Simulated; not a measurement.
# The substitutional impurity Pb_Zn in ZnO (P6_3mc) at charge −1, part 2 of 2

Aim: the structure, spin and electronic states of Pb_Zn in ZnO (P6_3mc) with charge −1. The model is a cell of 72 host atoms with 1 Zn taken out and 1 Pb put in.

Plane-wave PAW DFT, r2SCAN; relaxation and single points of a defect supercell at fixed charge in a uniform background.

So far: The starting structure; Relaxation, r2SCAN.

## (3) Single point on the relaxed structure

Level of this step: plane-wave PAW DFT, r2SCAN; single point of a charged defect supercell on the structure relaxed with r2SCAN; PAW set soft_1.

The relaxed structure is kept and the sampling changed to a 2×2×2 shifted mesh. This run also reports how far each state near the gap is spread, and the spin density at the nuclei.

The sampling is now a 2×2×2 shifted mesh.

File qm1_M1.point/input.yaml:

```yaml
crystal:
  checkpoint: "../qm1_M1.relax.run"
  host: checkpoint
total_charge: -1
basis:
  ecutwfc: 500
  xc_grid: 2
hamiltonian:
  xc: r2scan
  pseudopotentials: { kind: paw, paw: { folder: soft_1 } }
kpoints:
  mp_grid: { grid: [2, 2, 2], shift: [0.5, 0.5, 0.5] }
magnetization:
  spin_polarized: true
  initial_magnetization: 1
  spin_locking: { lock_magnetization: hard }
scf:
  occupations: { method: fermi_dirac, width: 0.01 }
  max_iter: 100
output:
  forces: true
  eigenvalues: true
  charged_corrections:
    epsilon: [5.3, 5.3, 5.34]
    static_epsilon: [10.07, 10.07, 10.93]
    defect_position: [0.444444, 0.555556, 0.500209]
  eigenstates: { localisation: true }
  populations: true
  efg: {}
  band_densities: [{ bands: [v1, v1] }, { bands: [c1, c1] }]
  write_density: true
  write_potential: true
  volumetric_format: npy
checkpoint:
  read: "../qm1_M1.relax.run"
  write: "../qm1_M1.point.run"
  compress: false
  write_wavefunctions: false
  write_every: 100000
```

On the command line:

```bash
dft run input.yaml --threads 4 --pin off --max-ram 15073MiB --backend cpu --events-out ev --progress --plain --runs-dir out
```

Numbers of over 12 decimals in the logs are rounded to 6 here.

What it wrote:

```text
[...]
crystal.checkpoint: the structure is that of <dir>, a `relax` run, at its step 8: its result, under r2scan at a charge of -1 e; 72 atoms read, 0 with a starting moment; crystal.structure_sha256 for this input is
Pb: output.efg is read without spin–orbit coupling, which moves field gradients at and beside such atoms by some per cent and up to a factor of two; PAW files take it under magnetization.noncollinear and magnetization.spin_orbit
[...]
Crystal: 72 atoms, lattice volume = 850.248 Å³
Basis set: ecut = 500 eV, 21561 PW (Γ), exchange–correlation on 144×144×160 points (8 copies of the dense FFT grid, shifted against one another)
Bands: 398, of which v1, the nominal top of the filled ones, is band 326 counted from 1 (325 counted from 0)
Symmetry: 1 space group operations
[...]
k-points: 4 of 8 (time reversal used)
[...]
Stability of the state it starts from, as read at its close in the collinear treatment: not read, because the mixer in use, unlike msr1, does not test its closes by its own steps (another_mixer); its run was given moments
Starting moments: Σ|m| = 1 μB on 72 of 72 sites; this step starts from the density that it was given
[...]
SCF iter  11: F=-148803.003433 eV  HF=-148803.003433 eV  |F-HF|=8.27e-9  |Δ(HF+E_count)|=   7.68e-9  Δρ=8.59e-7 (↑8.38e-7 ↓8.59e-7)  dr2=1.50e-8  dr2_τ=1.22e-10  dr2_m=3.96e-10  M=1.000 μB ∫|m|=1.039 μB  ethr=8.54e-12  ⟨swp⟩=7.6  Hψ=16892  notcnv=0
SCF 1 converged in 11 iterations: F = -148803.003433 eV  dr2 = 1.50e-8
[...]
this state was not tested for a lower state beside it, because the mixer in use, unlike msr1, does not test its closes by its own steps (another_mixer; see scf.mixing.algorithm and scf.lower_state_search)
SCF converged after 11 iterations
Magnetization: 1.0000 μB (326.0000 up, 325.0000 down)
Absolute magnetization: 1.0482 μB (∫|ρ↑−ρ↓|, with the PAW one-centre terms)
[...]
Per-site moments (μB) at R_I (Å): [(0.00213304, 0.808316), (0.00187604, 0.805790), (0.00932854, 0.810226), [... 69 left out ...]
Free energy (F): -148803.003433 eV
[...]
Internal energy: -148803.003433 eV  (E = F + TS)
E sigma→0 (E₀):  -148803.003433 eV
Fermi energy:    9.655886 (↑ 10.199965, ↓ 8.604619) eV
[...]
--- Forces (eV/Å), atoms counted from 1 ---
  atom   1  Zn     0.00911006     0.00197374    -0.02137076
  atom   2  Zn     0.02018412     0.00799080    -0.00105826
  [... 3 atoms left out ...]
  atom   6  Zn    -0.00392085    -0.02863977     0.00788527
  [... 4 atoms left out ...]
  atom  11  O      0.05245420    -0.02735267     0.02848193
  [... 2 atoms left out ...]
  atom  14  Zn    -0.00908255     0.01507459     0.02195400
  [... 20 atoms left out ...]
  atom  35  O     -0.04266440     0.01020746     0.02789926
  atom  36  O     -0.00477875    -0.00985822     0.01526947
  [... 1 atom left out ...]
  atom  38  Pb    -0.03902074     0.01699559    -0.03673029
  [... 1 atom left out ...]
  atom  40  O      0.02845620     0.01783500    -0.03739366
  [... 2 atoms left out ...]
  atom  43  O      0.03441826    -0.02741748     0.07059271
  [... 2 atoms left out ...]
  atom  46  Zn    -0.00946052     0.00461665     0.00357015
  [... 23 atoms left out ...]
  atom  70  Zn     0.01639092     0.01101220    -0.01853213
  [... 2 atoms left out ...]
  max |Σ_I F_I| component: 2.21e-2 eV/Å
--- PAW observables at the nuclei: V_zz in 10²¹ V/m², potentials from the cell's mean, atoms counted from 1 ---
  [... 10 lines on atoms farther from the defect left out ...]
  atom   6  Zn V_zz =    -1.344876   η = 0.4947   by run symmetry: allowed
            electrostatic potential = -3946.108884 V   contact ρ = 169867.000653 e/Å³   contact ρ_s (e/Å³): all electrons +0.712656, valence +0.714924
  [... 8 lines on atoms farther from the defect left out ...]
  atom  11  O  V_zz =    -2.556846   η = 0.1065   by run symmetry: allowed
[...]
atom  14  Zn V_zz =    -1.478656   η = 0.4244   by run symmetry: allowed
[...]
atom  35  O  V_zz =    -2.858458   η = 0.0039   by run symmetry: allowed
[...]
atom  36  O  V_zz =    -1.274794   η = 0.1621   by run symmetry: allowed
[...]
atom  38  Pb V_zz =    +1.723004   η = 0.5224   by run symmetry: allowed
[...]
atom  40  O  V_zz =    -5.288542   η = 0.0574   by run symmetry: allowed
[...]
atom  43  O  V_zz =    -2.664885   η = 0.0862   by run symmetry: allowed
[...]
atom  46  Zn V_zz =    -1.532690   η = 0.4093   by run symmetry: allowed
[...]
atom  70  Zn V_zz =    -1.367592   η = 0.4702   by run symmetry: allowed
[...]
F Makov-Payne    = n/a  (the rows are of the electrons' constant alone; dft place-levels tells what screens the charge)
[...]
--- Band table (eV; the first three rows and the last of 8) ---
[...]
[... further k-points left out ...]
--- Löwdin populations: 72 sites ---
  site symbol       q [e]    m [muB]
     0     Zn     10.5349     0.0176
     1     Zn     10.5348     0.0176
  [... 3 atoms left out ...]
     5     Zn     10.5309     0.0153
  [... 4 atoms left out ...]
    10      O      7.1814     0.0170
  [... 2 atoms left out ...]
    13     Zn     10.5253     0.0108
  [... 20 atoms left out ...]
    34      O      7.1840     0.0189
    35      O      7.3113     0.0095
  [... 1 atom left out ...]
    37     Pb     13.2825     0.0413
  [... 1 atom left out ...]
    39      O      7.2295     0.0214
  [... 2 atoms left out ...]
    42      O      7.1820     0.0171
  [... 2 atoms left out ...]
    45     Zn     10.5254     0.0107
  [... 23 atoms left out ...]
    69     Zn     10.5307     0.0153
  [... 2 atoms left out ...]
  spilling = 0.009131 (of n_electrons = 651.000000)
--- Band densities, each state counted as filled ---
  window                                       electrons  max residual (eV)  cut levels
  bands: [v1, v1]                    1.000000 + 1.000000             1.4e-4           0
  bands: [c1, c1]                    1.000000 + 1.000000             1.6e-4           0
```

The job ended after 11 min (4 threads of Arm Neoverse V1, shared host; peak memory 8.3 GiB; 42 min of CPU time).

Reading the cycles: dr2 is the Hartree energy of the density residual (eV), the measure of convergence; HF is the Harris–Foulkes estimate of the energy, which meets the free energy F at convergence.

Under r2SCAN at a 2×2×2 shifted mesh the largest force component on this structure is 0.07 eV/Å.

States next to the filling edge at the first k-point, on the run's own zero (eigenstates.tsv). The participation number counts the atoms that a state is spread over, of 72; bands count from 0.

| spin | band | energy (eV) | occupation | participation | largest share on | share |
| --- | --- | --- | --- | --- | --- | --- |
| down | 319 | 6.766 | 1.00 | 52.5 | O44 | 0.04 |
| down | 320 | 6.796 | 1.00 | 53.8 | O39 | 0.05 |
| down | 321 | 6.817 | 1.00 | 55.9 | O15 | 0.04 |
| down | 322 | 6.927 | 1.00 | 60.6 | O4 | 0.03 |
| down | 323 | 7.018 | 1.00 | 57.4 | O39 | 0.03 |
| down | 324 | 7.752 | 1.00 | 8.3 | O40 | 0.20 |
| down | 325 | 9.901 | 0.00 | 68.0 | Pb38 | 0.02 |
| down | 326 | 10.593 | 0.00 | 56.3 | Pb38 | 0.04 |
| down | 327 | 10.752 | 0.00 | 55.2 | Pb38 | 0.05 |
| down | 328 | 11.158 | 0.00 | 57.2 | O55 | 0.03 |
| down | 329 | 11.478 | 0.00 | 46.8 | Pb38 | 0.08 |
| up | 320 | 6.779 | 1.00 | 53.8 | O39 | 0.05 |
| up | 321 | 6.800 | 1.00 | 55.8 | O15 | 0.04 |
| up | 322 | 6.910 | 1.00 | 60.6 | O4 | 0.03 |
| up | 323 | 7.002 | 1.00 | 57.2 | O39 | 0.03 |
| up | 324 | 7.707 | 1.00 | 8.3 | O40 | 0.20 |
| up | 325 | 9.854 | 1.00 | 67.9 | Pb38 | 0.02 |
| up | 326 | 10.554 | 0.00 | 56.6 | Pb38 | 0.04 |
| up | 327 | 10.714 | 0.00 | 55.4 | Pb38 | 0.05 |
| up | 328 | 11.116 | 0.00 | 57.0 | O55 | 0.03 |
| up | 329 | 11.442 | 0.00 | 47.3 | Pb38 | 0.08 |
| up | 330 | 11.508 | 0.00 | 33.9 | Pb38 | 0.11 |

Valence electrons by atom (Löwdin), nearest atoms first, with the excess over far atoms of the same element, which can also hold differences between inequivalent host sites (the log counts sites from 0):

| atom | distance from the centre (Å) | electrons | excess |
| --- | --- | --- | --- |
| Pb38 | 0.15 | 13.282 | - |
| O11 | 2.21 | 7.181 | -0.145 |
| O43 | 2.22 | 7.182 | -0.144 |
| O35 | 2.25 | 7.184 | -0.142 |
| O40 | 2.60 | 7.230 | -0.097 |
| Zn6 | 3.26 | 10.531 | -0.005 |
| Zn70 | 3.26 | 10.531 | -0.005 |
| Zn46 | 3.27 | 10.525 | -0.010 |

The atoms' spheres hold 0.44 of the 1 μB, none over 0.03 μB.

Isotropic hyperfine couplings from the contact spin densities (Fermi contact term with core polarisation, no dipolar part), the largest:

| atom | isotope | distance from the centre (Å) | contact spin density (e/Å³) | A (MHz) |
| --- | --- | --- | --- | --- |
| Pb38 | 207Pb | 0.15 | 14.0 | 1969.0 |
| O24 | 17O | 5.94 | 0.617 | -55.4 |
| O72 | 17O | 3.77 | 0.576 | -51.8 |
| O8 | 17O | 3.77 | 0.570 | -51.2 |
| O55 | 17O | 6.72 | 0.557 | -50.0 |
| O71 | 17O | 5.90 | 0.542 | -48.7 |
| O7 | 17O | 5.90 | 0.540 | -48.5 |
| O56 | 17O | 5.93 | 0.532 | -47.8 |
| O20 | 17O | 6.47 | 0.514 | -46.2 |
| O3 | 17O | 3.78 | 0.512 | -46.0 |

Spin density in the ac plane at fractional y = 0.556, through the centre, with atoms of Zn and O and Pb within 0.45 Å of it.

Ten even steps from '0' (-0.93 × 1e-2 e/Å³) to '9' (4.00 × 1e-2 e/Å³), each cell a mean:
```
221111111111211111111112111
122222111112211111122222111
222222111111111111222222111
222222221112211122222222222
221112221124531122221112222
212211221127942122212211222
124421121124532122123531122
125521121112221111113631122
112211111111111111112221222
221112212222222222211112222
221122212221122222221122222
211112212220012211111112222
111111111221122211111111111
122211111122222111111222111
122221111111211111111222111
222211111111111111111222222
221112222211111222211112222
211111222211111222211111222
123321222122221122112321122
124421122124532122123532121
112221222112321122112221122
211112222111111222211111222
221122222222222222221122222
211112212212212211211112222
```
Columns run along a (9.7 Å), rows up along c (10.4 Å). Atoms in or near the plane, at fractional coordinates: Zn at (0.11, 0.00), O at (0.11, 0.19), Zn at (0.11, 0.50), O at (0.11, 0.69), Zn at (0.44, 0.99), O at (0.44, 0.19), Pb at (0.45, 0.51), O at (0.44, 0.75), Zn at (0.78, 0.00), O at (0.78, 0.19), Zn at (0.78, 0.50), O at (0.78, 0.69).

Electrostatic potential energy in the ac plane at fractional y = 0.556, through the centre, with atoms of Zn and O and Pb within 0.45 Å of it. With pseudopotentials it is smooth inside the atoms' cores, unlike the true potential.

Values in eV, 13 rows by 16 columns, each cell a mean:
```
 -1 -30 -25   5  11   6 -26 -37  -9  10  10  -7 -33 -19   8  10
 11   9   9  11  11  11   9   7  10  11  11  10   9  10  11  11
 10  11  11   8   5   9  -3 -13   6   7   6  10  11  11   8   6
  6 -20 -18   7   6   8 -12 -25   2   7   7  -1 -25  -6   6   3
  9 -14 -12  10  11  10   7   4   8  10  11   2 -18  -2  10  10
  4 -17 -13   7  10   1 -23 -28 -15   7  10  -1 -19  -9   9  11
 -9 -45 -40   0   9  -3 -30 -29 -23   6   9 -19 -46 -34   5  10
  7  -6  -3   9  11   8  -3  -8   2  10  11   5  -8   0  10  11
 11  11  11  11  10  10  11  11  11  10  11  11  11  11  10  10
  8   0   2   8   3   8   5   0   8   5   5   8  -2   5   6   2
  5 -30 -23   8   7   9 -17 -32  -1   8   8  -2 -32 -14   9   8
  9  -2   1  10  11  11   5  -1   9  11  11   8  -4   4  11  11
 -7 -41 -35   2  11   6 -26 -37  -9  10  10 -15 -42 -29   6  10
```
Columns run along a (9.7 Å; values clipped at the 3rd and 97th percentile), rows up along c (10.4 Å). Atoms in or near the plane, at fractional coordinates: Zn at (0.11, 0.00), O at (0.11, 0.19), Zn at (0.11, 0.50), O at (0.11, 0.69), Zn at (0.44, 0.99), O at (0.44, 0.19), Pb at (0.45, 0.51), O at (0.44, 0.75), Zn at (0.78, 0.00), O at (0.78, 0.19), Zn at (0.78, 0.50), O at (0.78, 0.69).

Valence density in the ac plane at fractional y = 0.556, through the centre, with atoms of Zn and O and Pb within 0.45 Å of it. It is the smooth field of the valence electrons, not physical close to the nuclei.

Ten steps, logarithmic in the rise over the least value, from '0' (0 e/Å³) to '9' (30 e/Å³), each cell a mean:
```
137851111138962111136852111
112211111113421111112321111
000000000000100000000000000
000000000001110000000000000
000000000124431000000000000
112321111136652111112321111
135642100135642101135642111
136652000013321000146652100
024431000001110000024431000
012210000023331000012210000
025531000245653100024531000
148962000246664100138972100
147851111135553100137862111
112321110113321011112321111
000000000000000000000000000
000000000000000000000000000
000000000000000000000000000
112321111112221011112321111
135642111135542111135642111
146652100136652100136653100
124431000024431000024431000
012210000012210000012210000
025531000013421000024531000
149962100138962000138973100
```
Columns run along a (9.7 Å), rows up along c (10.4 Å). Atoms in or near the plane, at fractional coordinates: Zn at (0.11, 0.00), O at (0.11, 0.19), Zn at (0.11, 0.50), O at (0.11, 0.69), Zn at (0.44, 0.99), O at (0.44, 0.19), Pb at (0.45, 0.51), O at (0.44, 0.75), Zn at (0.78, 0.00), O at (0.78, 0.19), Zn at (0.78, 0.50), O at (0.78, 0.69).

From the caveats of place-levels on the r2SCAN run of this state at a 2×2×2 shifted mesh, each cut to its opening words:

- charge −1 (1 μB): it parts from the run at its places by a charge that spreads by about 3.7 Å along one vector (1.8 Å or more is wide), by its potential at epsilon [5.3, 5.3, [...]
- charge −1 (1 μB): a band-filling correction moves a carrier to the host's band edge, which changes its energy by -1.318 eV
- charge −1 (1 μB): its displacements don't fall off away from the defect: farther atoms stand 0.04 Å off the host's places
- charge −1 (1 μB): its moments are held at its close (magnetization.spin_locking), by a field of 0.200 eV a Bohr magneton, and its energy and levels are of the state that this [...]
- charge −1 (1 μB): flagged: stability check not made

## (4) Outcome

* charge: −1
* total moment: 1.00 μB, locked in the input
* energy gained in the first finished relaxation of this state as set up: 4.69 eV, from the randomly displaced start
* largest displacement from the ideal sites: 0.62 Å
* neighbours of Pb38: O 2.28, O 2.28, O 2.28, O 2.45, Zn 3.22, Zn 3.24, Zn 3.25, Zn 3.26, Zn 3.26, Zn 3.26, Zn 3.27, Zn 3.29, Zn 3.30 Å
* move of Pb38 off its site: 0.15 Å
* states at the filling edge: highest filled above lowest empty

In words: At charge −1 the cell relaxes by 4.69 eV from its start (a figure that depends in part on that start) in its first finished relaxation; after the last one (r2SCAN) atoms stand up to 0.62 Å from the ideal sites. place-levels (r2SCAN) holds charge −1 at 1 μB, and puts (0/−1) at 1.26 eV (with band filling) above the valence top, with a gap of 1.23 eV. The energy fell by 4.693 eV from the randomly displaced start; against the sites as typed, O40 ends farthest off, by 0.62 Å. Against a neutral run at the same places, place-levels reads the difference in charge as wide (3.71 Å where it is widest against the cell, wide from 1.81 Å); the carrier so read can be that of either run. Under r2SCAN at a 2×2×2 shifted mesh, the highest filled level lies above the lowest empty one, over k-points or spin channels, under a smearing of 0.01 eV. Under r2SCAN at a 2×2×2 shifted mesh, the place-levels run that reads this state adds a band-filling term of -1.32 eV, which it does where it finds carriers beyond a band edge of the host. Under r2SCAN the spin or a carrier reads as spread out; as far as it is, those hyperfine couplings shrink as the cell grows and aren't those of a centre alone. What this leaves open: r2SCAN makes the gap too small and tends to spread out bound carriers; spin–orbit coupling, which can matter with heavy atoms, is left out.

[Logs are printed without paths, hosts, clocks, repeated set-up lines and the standing remarks that a program may print on its own settings, such as how far it seeks lower states.]

[Hosts, paths, dates, database ids (printed as entryN), source tags and the programs' standing remarks are cut or masked in the printed files.]

[A defect's name tells the site on which it was built; relaxed atoms can leave that site.]

[For some hosts the program warned that the k-mesh of the response run may be too coarse for force constants and the static dielectric constant; such warnings are not shown here.]
